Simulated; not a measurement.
# Moving the knobs of a GW run on NaTaO3 (Pnma)

Aim: change settings of a G0W0 run on NaTaO3 (Pnma) and see what moves.

Calculated with an electronic-structure code; G0W0 on LDA, plane waves, PAW.

## 1. The starting structure

It takes space group Pnma (No. 62, orthorhombic). The conventional cell has a = 5.521 Å, b = 7.789 Å, c = 5.477 Å, α = 90.00°, β = 90.00°, γ = 90.00°. Nearest to Na lie 9 O at 2.42 to 2.94 Å. Nearest to Ta lie 6 O at 1.98 Å. Nearest to O lie 2 Ta at 1.98 Å and 3 Na at 2.42 to 2.94 Å. O has 2 Ta at 1.98 Å and 3 Na at 2.43 to 2.74 Å nearest. Farther neighbours and most contacts between anions are not listed.

The cell and positions come from the Crystallography Open Database and are kept as given unless a step says otherwise. Spin-orbit coupling is left out unless a step names it. The default PAW set here is soft_2. Its files were made with PBE.

## 2. The base run: 2×2×2 mesh, 456 empty bands, screening to 90 eV, plasmon pole

G0W0 replaces the xc potential by the self-energy, built once from these orbitals. Only a window of levels is corrected, while the sums run over the empty bands that the input names.

Input file input.yaml:

```yaml
crystal:
  lattice:
    - [5.5212, 0.0, 0.0]
    - [0.0, 7.789, 0.0]
    - [0.0, 0.0, 5.4768]
  atoms:
    - { symbol: Na, position: [0.518, 0.25, 0.0023] }
    - { symbol: Na, position: [0.482, 0.75, 0.9977] }
    - { symbol: Na, position: [0.982, 0.75, 0.5023] }
    - { symbol: Na, position: [0.018, 0.25, 0.4977] }
    - { symbol: Ta, position: [0.0, 0.0, 0.0] }
    - { symbol: Ta, position: [0.0, 0.5, 0.0] }
    - { symbol: Ta, position: [0.5, 0.0, 0.5] }
    - { symbol: Ta, position: [0.5, 0.5, 0.5] }
    - { symbol: O, position: [0.9899, 0.25, 0.9384] }
    - { symbol: O, position: [0.0101, 0.75, 0.0616] }
    - { symbol: O, position: [0.5101, 0.75, 0.4384] }
    - { symbol: O, position: [0.4899, 0.25, 0.5616] }
    - { symbol: O, position: [0.2845, 0.031, 0.2143] }
    - { symbol: O, position: [0.7155, 0.531, 0.7857] }
    - { symbol: O, position: [0.2155, 0.969, 0.7143] }
    - { symbol: O, position: [0.7845, 0.469, 0.2857] }
    - { symbol: O, position: [0.7155, 0.969, 0.7857] }
    - { symbol: O, position: [0.2845, 0.469, 0.2143] }
    - { symbol: O, position: [0.7845, 0.031, 0.2857] }
    - { symbol: O, position: [0.2155, 0.531, 0.7143] }
kpoints:
  mp_grid: { grid: [2, 2, 2] }
hamiltonian:
  xc: lda
scf:
  occupations: { method: fixed }
gw:
  n_empty_bands: 456
  ecut_chi: 90
  qp_bands: [v4, c4]
  qp_kpoints: band_edges
  screening: { model: godby_needs }
```

Run with:

```console
$ dft run input.yaml --threads 24 --pin off --max-ram 82944MiB --backend cuda --events-out ev --progress --plain --runs-dir out --devices 1 --max-vram 78GiB
```

Numbers of over 12 decimals in the logs are rounded to 6 here.

The program printed:

```text
GPUs: using 1 of 1 available (devices: 1).
Engine: dft, aarch64-unknown-linux-gnu
Pseudopotentials: kind: paw
Pseudopotential: Na, paw, valence charge 9, recommended cutoff 420 eV (normal), Na.paw
Pseudopotential: Ta, paw, valence charge 13, recommended cutoff 420 eV (normal), Ta.paw
Pseudopotential: O, paw, valence charge 6, recommended cutoff 420 eV (normal), O.paw
Functional definition: SPW92
  exchange = slater_x
  correlation = pw_c
[...]
Crystal: 20 atoms, lattice volume = 235.528 Å³
Basis set: ecut = 420 eV, 4555 PW (Γ)
Bands: 100, of which v1, the nominal top of the filled ones, is band 80 counted from 1 (79 counted from 0)
Symmetry: 8 space group operations
Space group: Pnma (ITA 62), of the structure as read, at distance tolerance 6.2e-5 Å
k-points: 8
Non-local potential: Na, projectors of the file, l = 0: 3, l = 1: 2, l = 2: 1
Non-local potential: Ta, projectors of the file, l = 0: 3, l = 1: 2, l = 2: 2, l = 3: 1
Non-local potential: O, projectors of the file, l = 0: 2, l = 1: 2, l = 2: 1
PAW form: soft (Blöchl's): semilocal exchange-correlation on the pseudo side does not see the compensation charge
PAW frozen core: Na, regenerated for the run's functional, and the local potential with it (the file was generated under x = pbe(κ = 0.804, μ = 0.219515), c = pbe(β = 0.066725))
PAW frozen core: Ta, regenerated for the run's functional, and the local potential with it (the file was generated under x = pbe(κ = 0.804, μ = 0.219515), c = pbe(β = 0.066725))
PAW frozen core: O, regenerated for the run's functional, and the local potential with it (the file was generated under x = pbe(κ = 0.804, μ = 0.219515), c = pbe(β = 0.066725))
PAW one-centre angular grid: Na, 110 points (default); XC on 64 Gauss nodes
PAW one-centre angular grid: Ta, 590 points (default); XC on 64 Gauss nodes
PAW one-centre angular grid: O, 110 points (default); XC on 64 Gauss nodes
Initial density: superposition of atomic densities (neutral atoms: chi_scale 0, normalization atom), corrected by the library's trained network
Initial wavefunctions: pseudopotential atomic-orbital guess
[...]
Functional: x = slater, c = lda
SCF iter   1: F=—  HF=-51284.005589 eV  |F-HF|=—  |Δ(HF+E_count)|=         —  Δρ=1.86e-2  dr2=7.44e-1  ethr=1.77e-3  ⟨swp⟩=4.6  Hψ=2744  notcnv=0  defer=134
preconditioner: auto → Resta (q_TF=auto, 2.558 Å⁻¹)  ε∞=4.1  [insulator: Δε(μ)=2.254 eV  Ē_g=15.074 eV  n_scr=62 (ndim 8)  ℏωp=26.5 eV  f_vac=0.021  ε∞_Penn≈4.1]
SCF iter   2: F=—  HF=-51283.823895 eV  |F-HF|=—  |Δ(HF+E_count)|=   1.82e-1  Δρ=5.86e-3  dr2=4.02e-2  ethr=4.65e-4  ⟨swp⟩=2.0  Hψ=1271  notcnv=0  defer=134
SCF iter   3: F=—  HF=-51283.812680 eV  |F-HF|=—  |Δ(HF+E_count)|=   1.12e-2  Δρ=2.12e-3  dr2=6.76e-3  ethr=2.52e-5  ⟨swp⟩=2.0  Hψ=1097  notcnv=0  defer=138
SCF iter   4: F=—  HF=-51283.810768 eV  |F-HF|=—  |Δ(HF+E_count)|=   1.91e-3  Δρ=5.42e-4  dr2=5.55e-4  ethr=4.22e-6  ⟨swp⟩=2.2  Hψ=1029  notcnv=0  defer=140
SCF iter   5: F=—  HF=-51283.810664 eV  |F-HF|=—  |Δ(HF+E_count)|=   1.04e-4  Δρ=2.17e-4  dr2=9.86e-5  ethr=3.47e-7  ⟨swp⟩=2.2  Hψ=1122  notcnv=0  defer=100
SCF iter   6: F=—  HF=-51283.810649 eV  |F-HF|=—  |Δ(HF+E_count)|=   1.57e-5  Δρ=7.96e-5  dr2=1.50e-5  ethr=6.16e-8  ⟨swp⟩=2.0  Hψ=1074  notcnv=0  defer=100
SCF iter   7: F=—  HF=-51283.810646 eV  |F-HF|=—  |Δ(HF+E_count)|=   2.16e-6  Δρ=1.83e-5  dr2=9.81e-7  ethr=9.40e-9  ⟨swp⟩=2.1  Hψ=1038  notcnv=0  defer=100
SCF iter   8: F=-51283.810646 eV  HF=-51283.810646 eV  |F-HF|=6.48e-9  |Δ(HF+E_count)|=   2.28e-7  Δρ=2.21e-6  dr2=1.58e-8  ethr=6.25e-11  ⟨swp⟩=10.9  Hψ=3271  notcnv=0
SCF 1 converged in 8 iterations: F = -51283.810646 eV  dr2 = 1.58e-8
[...]
NSCF: frozen V_eff on 8 k-points
[...]
SCF converged after 8 iterations
[...]
0    84     10.2408   -12.9687    -4.7346   -19.0141  0.8202    11.5604    11.5517  root
     1    77      7.0684   -25.6056     4.8894   -20.4601  0.7766     6.8118     6.8122  root
     1    78      7.0684   -25.6056     4.8894   -20.4601  0.7766     6.8118     6.8122  root
     1    79      7.2104   -25.5550     4.8183   -20.5261  0.7764     6.9996     6.9999  root
     1    80      7.2104   -25.5550     4.8183   -20.5261  0.7764     6.9996     6.9999  root
     1    81     11.5365   -14.5195    -4.4030   -20.3236  0.8120    12.9417    12.9377  root
     1    82     11.5365   -14.5195    -4.4030   -20.3236  0.8120    12.9417    12.9377  root
     1    83     11.5655   -14.6885    -4.3316   -20.4261  0.8107    12.9753    12.9715  root
[...]
7    81     11.5375   -14.6029    -4.3896   -20.3941  0.8116    12.9451    12.9390  root
     7    82     11.5375   -14.6029    -4.3896   -20.3941  0.8116    12.9451    12.9390  root
     7    83     11.5375   -14.6029    -4.3896   -20.3941  0.8116    12.9451    12.9390  root
     7    84     11.5375   -14.6029    -4.3896   -20.3941  0.8116    12.9451    12.9390  root
```

Run time: 5.3 s. Hardware: 1 × NVIDIA GB200 (shared by 2 runs) with 24 threads of Arm Neoverse V2, shared host; peak memory 1.9 GiB.

The column dr2 measures how far the density is from self-consistency, as an energy; F and HF (Harris–Foulkes) agree once it is small.

Numbers from this step:

- bands summed: 536
- plasmon-pole fit frequency: 30.61 eV
- RPA ε∞ on this mesh (eigenvalues): 5.661, 6.187, 6.473
- plane waves in the screening matrix: 477
- q-points in the mesh: 8
- G0W0 gap on the mesh: 3.965 eV
- k of the valence top: 0, 0, 0
- k of the conduction bottom: 0, 0, 0
- starting gap on the mesh: 2.554 eV
- Z at the valence top: 0.7756
- Z at the conduction bottom: 0.8229
- least direct G0W0 gap on the computed points: 3.965 eV

The gap on the mesh goes from 2.55 eV to 3.96 eV, a correction of +1.41 eV. Between the two edge states, bare exchange in place of the xc potential would open the gap by 10.79 eV, and correlation takes back 9.38 eV.

## 3. Variant: plasmon pole at a typed frequency

Changes to input.yaml since step 2:

```diff
@@ -33,4 +33,4 @@
 gw:
-  n_empty_bands: 456
-  ecut_chi: 90
+  n_empty_bands: 534
+  ecut_chi: 100
   qp_bands: [v4, c4]
@@ -38 +38,2 @@
   screening: { model: godby_needs }
+  plasmon_pole_fit_frequency: 5
```

The program printed:

```text
GPUs: using 1 of 1 available (devices: 1).
[...]
Crystal: 20 atoms, lattice volume = 235.528 Å³
Basis set: ecut = 420 eV, 4555 PW (Γ)
Bands: 100, of which v1, the nominal top of the filled ones, is band 80 counted from 1 (79 counted from 0)
Symmetry: 8 space group operations
[...]
k-points: 8
[...]
SCF iter   1: F=—  HF=-51284.005589 eV  |F-HF|=—  |Δ(HF+E_count)|=         —  Δρ=1.86e-2  dr2=7.44e-1  ethr=1.77e-3  ⟨swp⟩=4.6  Hψ=2744  notcnv=0  defer=134
[...]
SCF iter   8: F=-51283.810646 eV  HF=-51283.810646 eV  |F-HF|=6.48e-9  |Δ(HF+E_count)|=   2.28e-7  Δρ=2.21e-6  dr2=1.58e-8  ethr=6.25e-11  ⟨swp⟩=10.9  Hψ=3271  notcnv=0
SCF 1 converged in 8 iterations: F = -51283.810646 eV  dr2 = 1.58e-8
[...]
NSCF: frozen V_eff on 8 k-points
[...]
SCF converged after 8 iterations
[...]
0    84     10.2408   -12.9687    -4.6775   -19.0141  0.7697    11.6310    11.6087  root
     1    77      7.0684   -25.6056     5.0063   -20.4601  0.7098     6.9288     6.9291  root
     1    78      7.0684   -25.6056     5.0063   -20.4601  0.7098     6.9288     6.9291  root
     1    79      7.2104   -25.5550     4.9236   -20.5261  0.7092     7.1050     7.1052  root
     1    80      7.2104   -25.5550     4.9236   -20.5261  0.7092     7.1050     7.1052  root
     1    81     11.5365   -14.5195    -4.4416   -20.3236  0.7524    12.9262    12.8990  root
     1    82     11.5365   -14.5195    -4.4416   -20.3236  0.7524    12.9262    12.8990  root
     1    83     11.5655   -14.6885    -4.3775   -20.4261  0.7512    12.9532    12.9257  root
[...]
2    77      7.1071   -25.4153     4.8953   -20.4118  0.7087     6.9987     6.9988  root *
     2    78      7.1071   -25.4153     4.8953   -20.4118  0.7087     6.9987     6.9988  root *
     2    79      7.4640   -25.9292     4.9944   -20.8319  0.7113     7.3610     7.3612  root *
     2    80      7.4640   -25.9292     4.9944   -20.8319  0.7113     7.3610     7.3612  root *
     2    81     10.1837   -12.8632    -4.6796   -18.9125  0.7695    11.5756    11.5533  root *
     2    82     10.1837   -12.8632    -4.6796   -18.9125  0.7695    11.5756    11.5533  root *
     2    83     11.4555   -14.3898    -4.3812   -20.1301  0.7639    12.8486    12.8146  root *
     2    84     11.4555   -14.3898    -4.3812   -20.1301  0.7639    12.8486    12.8146  root *
[...]
7    77      7.1045   -25.4871     4.9227   -20.4530  0.7086     6.9929     6.9931  root
     7    78      7.1045   -25.4871     4.9227   -20.4530  0.7086     6.9929     6.9931  root
     7    79      7.1045   -25.4871     4.9227   -20.4530  0.7086     6.9929     6.9931  root
     7    80      7.1045   -25.4871     4.9227   -20.4530  0.7086     6.9929     6.9931  root
     7    81     11.5375   -14.6029    -4.4225   -20.3941  0.7953    13.0132    12.9061  root ?
     7    82     11.5375   -14.6029    -4.4225   -20.3941  0.7953    13.0132    12.9061  root ?
     7    83     11.5375   -14.6029    -4.4225   -20.3941  0.7953    13.0132    12.9061  root ?
     7    84     11.5375   -14.6029    -4.4225   -20.3941  0.7953    13.0132    12.9061  root ?
```

It took 5.7 s on 1 × NVIDIA GB200 (shared by 2 runs) with 24 threads; peak memory 2 GiB.

The G0W0 gap on the mesh is 3.958 eV.

Against the base:

| setting | base | variant |
| --- | --- | --- |
| empty bands | 456 | 534 |
| screening cutoff (eV) | 90 | 100 |
| plasmon pole fit frequency | - | 5 |

```
                                    quantity  variant   base
                    starting gap on the mesh    2.554  2.554
                        G0W0 gap on the mesh    3.958  3.965
least direct G0W0 gap on the computed points    3.958  3.965
                        Z at the valence top    0.710  0.776
                  Z at the conduction bottom    0.771  0.823
```

## 4. Results

| Item | Value |
| --- | --- |
| base | 3.96 eV, 5.3 s |
| plasmon pole at a typed frequency | 3.96 eV, 5.7 s |

**Reading.** Plasmon pole at a typed frequency: the gap moves by −0.01 eV. The variant differs from the base in empty bands, screening cutoff and plasmon pole fit frequency together, so the change can't be laid to one of them. All runs here use a coarse mesh and modest cutoffs; they test settings and are not final values. The 2×2×2 mesh is coarse for this cell (its supercell is 11 Å along the shortest edge). The RPA ε∞ on it, from the LDA start, is 5.66, 6.19 and 6.47; such meshes misread the long-range screening, most where the gap is narrow. The many-body steps are scalar-relativistic: spin-orbit coupling is not in them.

[Paths, hosts, dates, memory and timing lines, banners, echoed tables and standing remarks are left out of the program output.]

[Logs are printed without paths, hosts, clocks, repeated set-up lines and the standing remarks that a program may print on its own settings, such as how far it seeks lower states.]

[Runs of the session that timed out or met a known fault of the program may be left out.]

[Cells called generated may have been cut or substituted from an entry of the Crystallography Open Database or the Materials Project.]

[Hosts, paths, dates, database ids (printed as entryN), source tags and the programs' standing remarks are cut or masked in the printed files.]
